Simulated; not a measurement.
## SrFeO3: parallel and opposed starts

Wanted: the moments of SrFeO3 and the energy of each order that was tried.

Main program and level: unnamed code; PBEsol with U = 4.5 eV on Fe d; plane-wave spin-polarised DFT, collinear, default PAW files, self-consistent single point.

**What experiment says.**

For SrFeO3, cubic perovskite (floating-zone crystal annealed at 5 kbar oxygen, 2 K), “Neutron diffraction study of spin and charge ordering in SrFeO(3-delta)” (2012, arxiv:1207.0921) gives, by single-crystal neutron diffraction: moment (ordered Fe4+ moment in helical phase I) 2.96 ± 0.012 μB.

This is a report of a sequence of runs, with most program output left out.

**1. Set-up**

It takes space group Pm-3m (No. 221, cubic). The conventional cell has a = 3.829 Å, b = 3.829 Å, c = 3.829 Å, α = 90.00°, β = 90.00°, γ = 90.00°. Sr has 12 O at 2.71 Å nearest. Fe has 6 O at 1.91 Å nearest. Nearest to O lie 2 Fe at 1.91 Å and 4 Sr at 2.71 Å. Farther neighbours and most contacts between anions are not listed.

**2. Run 1 (ferro +)**

The density is converged from the given moments; the state reached depends on that start.

All moments start parallel, the simplest order.

File input.yaml:

```yaml
crystal:
  lattice:
    - [3.8288137933, 0.0, 0.0]
    - [0.0, 3.8288137933, 0.0]
    - [0.0, 0.0, 3.8288137933]
  atoms:
    - { symbol: Sr, position: [0.0, 0.0, 0.0] }
    - { symbol: Fe, position: [0.5, 0.5, 0.5], spin: 4.0 }
    - { symbol: O, position: [0.0, 0.5, 0.5] }
    - { symbol: O, position: [0.5, 0.0, 0.5] }
    - { symbol: O, position: [0.5, 0.5, 0.0] }
magnetization:
  spin_polarized: true
kpoints:
  mp_grid: { grid: [8, 8, 8] }
hamiltonian:
  xc: pbesol
  hubbard: { sites: [{ species: Fe, l: d, u_eff: 4.5 }] }
scf:
  occupations: { method: fermi_dirac, width: 0.02 }
checkpoint:
  write: ground.run
  compress: false
  write_wavefunctions: false
  write_every: 100000
```

On the command line:

```sh
$ dft run input.yaml --threads 4 --pin off --max-ram 15360MiB --backend cpu --events-out ev --progress --plain --runs-dir out
```

Wall time 3.1 s (4 threads of Arm Neoverse V2, shared host); peak memory 0.43 GiB; 9.9 s of CPU time.

Site moment by atom:

| atom | site moment (μB) |
| --- | --- |
| Sr1 | 0.01 |
| Fe2 | 3.41 |
| O3 | 0.06 |
| O4 | 0.06 |
| O5 | 0.06 |

The run ends ferromagnetic, with moments up to 3.41 μB.

**3. Run 2 (antiferro q=(1/2,1/2,1/2) +−)**

Wavevectors q are in fractions of the reciprocal vectors of the first cell as typed.

Now an order with opposed moments, at the same cutoff and smearing.

The shells start from the occupation matrices of the lowest run so far, in the hope that the orders share one orbital state.

This order needs a doubled cell of 10 atoms.

File input.yaml:

```yaml
crystal:
  lattice:
    - [7.6576275866, 0.0, 0.0]
    - [3.8288137933, 3.8288137933, 0.0]
    - [3.8288137933, 0.0, 3.8288137933]
  atoms:
    - { symbol: Sr, position: [0.0, 0.0, 0.0] }
    - { symbol: Sr, position: [0.5, 0.0, 0.0] }
    - { symbol: Fe, position: [0.75, 0.5, 0.5], spin: 4.0 }
    - { symbol: Fe, position: [0.25, 0.5, 0.5], spin: -4.0 }
    - { symbol: O, position: [0.5, 0.5, 0.5] }
    - { symbol: O, position: [0.0, 0.5, 0.5] }
    - { symbol: O, position: [0.0, 0.0, 0.5] }
    - { symbol: O, position: [0.5, 0.0, 0.5] }
    - { symbol: O, position: [0.0, 0.5, 0.0] }
    - { symbol: O, position: [0.5, 0.5, 0.0] }
magnetization:
  spin_polarized: true
kpoints:
  mp_grid: { grid: [4, 8, 8] }
hamiltonian:
  xc: pbesol
  hubbard:
    occupation_matrices:
      a1_more:
        matrix:
          - [0.8749, 0.0, 0.0, 0.0, 0.0]
          - [0.0, 0.9972, 0.0, 0.0, 0.0]
          - [0.0, 0.0, 0.9972, 0.0, 0.0]
          - [0.0, 0.0, 0.0, 0.8749, 0.0]
          - [0.0, 0.0, 0.0, 0.0, 0.9972]
      a1_less:
        matrix:
          - [0.2989, 0.0, 0.0, 0.0, 0.0]
          - [0.0, 0.1797, 0.0, 0.0, 0.0]
          - [0.0, 0.0, 0.1797, 0.0, 0.0]
          - [0.0, 0.0, 0.0, 0.2989, 0.0]
          - [0.0, 0.0, 0.0, 0.0, 0.1797]
    sites:
      - { site: 2, l: d, u_eff: 4.5, starting_ns: [{ spin: up, occupation_matrix: a1_more }, { spin: down, occupation_matrix: a1_less }] }
      - { site: 3, l: d, u_eff: 4.5, starting_ns: [{ spin: up, occupation_matrix: a1_less }, { spin: down, occupation_matrix: a1_more }] }
scf:
  occupations: { method: fermi_dirac, width: 0.02 }
  lower_state_search: "off"
checkpoint:
  write: ground.run
  compress: false
  write_wavefunctions: false
  write_every: 100000
```

It took 3.1 s on 4 threads; peak memory 0.63 GiB.

Site moment by atom:

```csv
atom,site moment (μB)
Sr1,0.00
Sr2,0.00
Fe3,3.30
Fe4,-3.30
O5,0.00
O6,0.00
O7,0.00
O8,0.00
O9,0.00
O10,0.00
```

The run ends antiferromagnetic, with moments up to 3.30 μB, 70.1 meV an atom above the first run in free energy.

**4. Run 3 (antiferro q=(0,1/2,1/2) +−)**

The shells start from the occupation matrices of the lowest run so far, in the hope that the orders share one orbital state.

This order needs a doubled cell of 10 atoms.

This run holds the same structure in another cell (a 7.658 → 3.829 Å, b 5.415 → 7.658 Å, α 60.0 → 45.0°, β 45.0 → 90.0°, γ 45.0 → 90.0°).

input.yaml, the sections that differ from step 3:

```yaml
crystal:
  lattice:
    - [3.8288137933, 0.0, 0.0]
    - [0.0, 7.6576275866, 0.0]
    - [0.0, 3.8288137933, 3.8288137933]
  atoms:
    - { symbol: Sr, position: [0.0, 0.0, 0.0] }
    - { symbol: Sr, position: [0.0, 0.5, 0.0] }
    - { symbol: Fe, position: [0.5, 0.0, 0.5], spin: 4.0 }
    - { symbol: Fe, position: [0.5, 0.5, 0.5], spin: -4.0 }
    - { symbol: O, position: [0.0, 0.0, 0.5] }
    - { symbol: O, position: [0.0, 0.5, 0.5] }
    - { symbol: O, position: [0.5, 0.75, 0.5] }
    - { symbol: O, position: [0.5, 0.25, 0.5] }
    - { symbol: O, position: [0.5, 0.25, 0.0] }
    - { symbol: O, position: [0.5, 0.75, 0.0] }
kpoints:
  mp_grid: { grid: [8, 4, 8] }
# magnetization, hamiltonian, scf, checkpoint: as in step 3
```

The job ended after 7.7 s (4 threads; peak memory 0.8 GiB).

Site moment by atom:

```
atom  site moment (μB)
 Sr1              0.00
 Sr2              0.00
 Fe3              3.32
 Fe4             -3.32
  O5              0.04
  O6             -0.04
  O7              0.00
  O8              0.00
  O9              0.00
 O10              0.00
```

The run ends antiferromagnetic, with moments up to 3.32 μB, 36.8 meV an atom above the first run in free energy.

**5. Order 4, typed as antiferro q=(0,0,1/2) +−**

The shells start from the occupation matrices of the lowest run so far, in the hope that the orders share one orbital state.

This order needs a doubled cell of 10 atoms.

This run holds the same structure in another cell (b 7.658 → 3.829 Å, c 5.415 → 7.658 Å, α 45.0 → 90.0°).

input.yaml, the sections that differ from step 4:

```yaml
crystal:
  lattice:
    - [3.8288137933, 0.0, 0.0]
    - [0.0, 3.8288137933, 0.0]
    - [0.0, 0.0, 7.6576275866]
  atoms:
    - { symbol: Sr, position: [0.0, 0.0, 0.0] }
    - { symbol: Sr, position: [0.0, 0.0, 0.5] }
    - { symbol: Fe, position: [0.5, 0.5, 0.25], spin: 4.0 }
    - { symbol: Fe, position: [0.5, 0.5, 0.75], spin: -4.0 }
    - { symbol: O, position: [0.0, 0.5, 0.25] }
    - { symbol: O, position: [0.0, 0.5, 0.75] }
    - { symbol: O, position: [0.5, 0.0, 0.25] }
    - { symbol: O, position: [0.5, 0.0, 0.75] }
    - { symbol: O, position: [0.5, 0.5, 0.0] }
    - { symbol: O, position: [0.5, 0.5, 0.5] }
kpoints:
  mp_grid: { grid: [8, 8, 4] }
# magnetization, hamiltonian, scf, checkpoint: as in step 4
```

Elapsed: 7.2 s, on 4 threads; peak memory 0.79 GiB.

The run ends antiferromagnetic, with moments up to 3.36 μB, 17.4 meV an atom above the first run in free energy.

**6. Ranking**

Lowest of the starts tried; no proof of the ground state. Ranking, by row:

```csv
typed order,final state,order kept,energy over the lowest (meV an atom),energy (meV a magnetic atom),largest moment (μB),net moment (μB a cell),atoms
ferro +,ferromagnetic,yes,0,0,3.409,4,5
"antiferro q=(0,0,1/2) +-",antiferromagnetic,yes,17.45,87.22,3.356,0,10
"antiferro q=(0,1/2,1/2) +-",antiferromagnetic,yes,36.78,183.9,3.321,0,10
"antiferro q=(1/2,1/2,1/2) +-",antiferromagnetic,yes,70.07,350.3,3.296,0,10
```

**7. Do the couplings give these energies?**

Couplings from a run on the lowest state (constrained moments), the nearest shells, then any above a tenth of the largest J:

| pair | distance (Å) | mean J (meV) | range within the shell (meV) |
| --- | --- | --- | --- |
| Fe–Fe | 3.83 | 20.7 | 0 |
| Fe–Fe | 5.41 | -1.70 | 0 |
| Fe–Fe | 6.63 | 0.0859 | 0 |
| Fe–Fe | 7.66 | 2.85 | 0 |
| Fe–Fe | 8.56 | -0.195 | 0 |
| Fe–Fe | 9.38 | 0.0138 | 0 |

With E = −Σ J e·e over ordered pairs, summed pair by pair out to 10.83 Å, the orders cost (meV a magnetic atom):

```
                 typed order  self-consistent  from the couplings
                     ferro +              0.0                 0.0
    antiferro q=(0,0,1/2) +-             87.2                54.3
  antiferro q=(0,1/2,1/2) +-            183.9               132.8
antiferro q=(1/2,1/2,1/2) +-            350.3               240.8
```

**8. Summary of results**

```yaml
lowest_state_found: ferromagnetic (typed ferro +)
largest_site_moment_in_that_state: 3.41 μB
net_moment_a_cell_in_that_state: 4 μB
next_state: antiferromagnetic, 87.2 meV a magnetic atom higher
```

**Reading.** Of the runs that finished, the ferromagnetic state from the start «ferro +» lies lowest, with moments up to 3.41 μB, 87 meV a magnetic atom below the next, an antiferromagnetic state. The moments on Fe change by no more than 4 % between the orders, so they keep their size. The couplings rank the orders as the self-consistent runs do; the largest miss is 110 meV, on an order at 350 meV.

Caveats: Only free energies at a smearing of 0.02 eV are compared; with states at the Fermi level the differences shift at zero width. Only 4 distinct collinear end states were compared; further patterns, canted and longer-period orders are not in the ranking. Computed site moments are spin alone, inside a sphere; measured ones hold the orbital part as well. The cell is a computed entry of a database, at its computed volume; whether it is the phase that this substance takes at low temperature was not checked, so the results belong to this structure alone.

Calculation against experiment:

| quantity | measured | PBEsol with U = 4.5 eV on Fe d |
| --- | --- | --- |
| moment (Fe) (μB) | 2.96 | 3.41 (+15.2 %) |

Measured values from arxiv:1207.0921 (2012).

How well it matches: The moment is off by +15.2 %. No cell relaxation is part of this session.

[Logs and program files are shortened in this print: banners, set-up blocks, solver, clock and traceback lines can be left out without a mark of their own.]

[Logs are printed without paths, hosts, clocks, repeated set-up lines and the standing remarks that a program may print on its own settings, such as how far it seeks lower states.]

[Hosts, paths, dates, database ids (printed as entryN), source tags and the programs' standing remarks are cut or masked in the printed files.]

[Where a cell is said to come from a database of computed structures, the database is the Materials Project.]
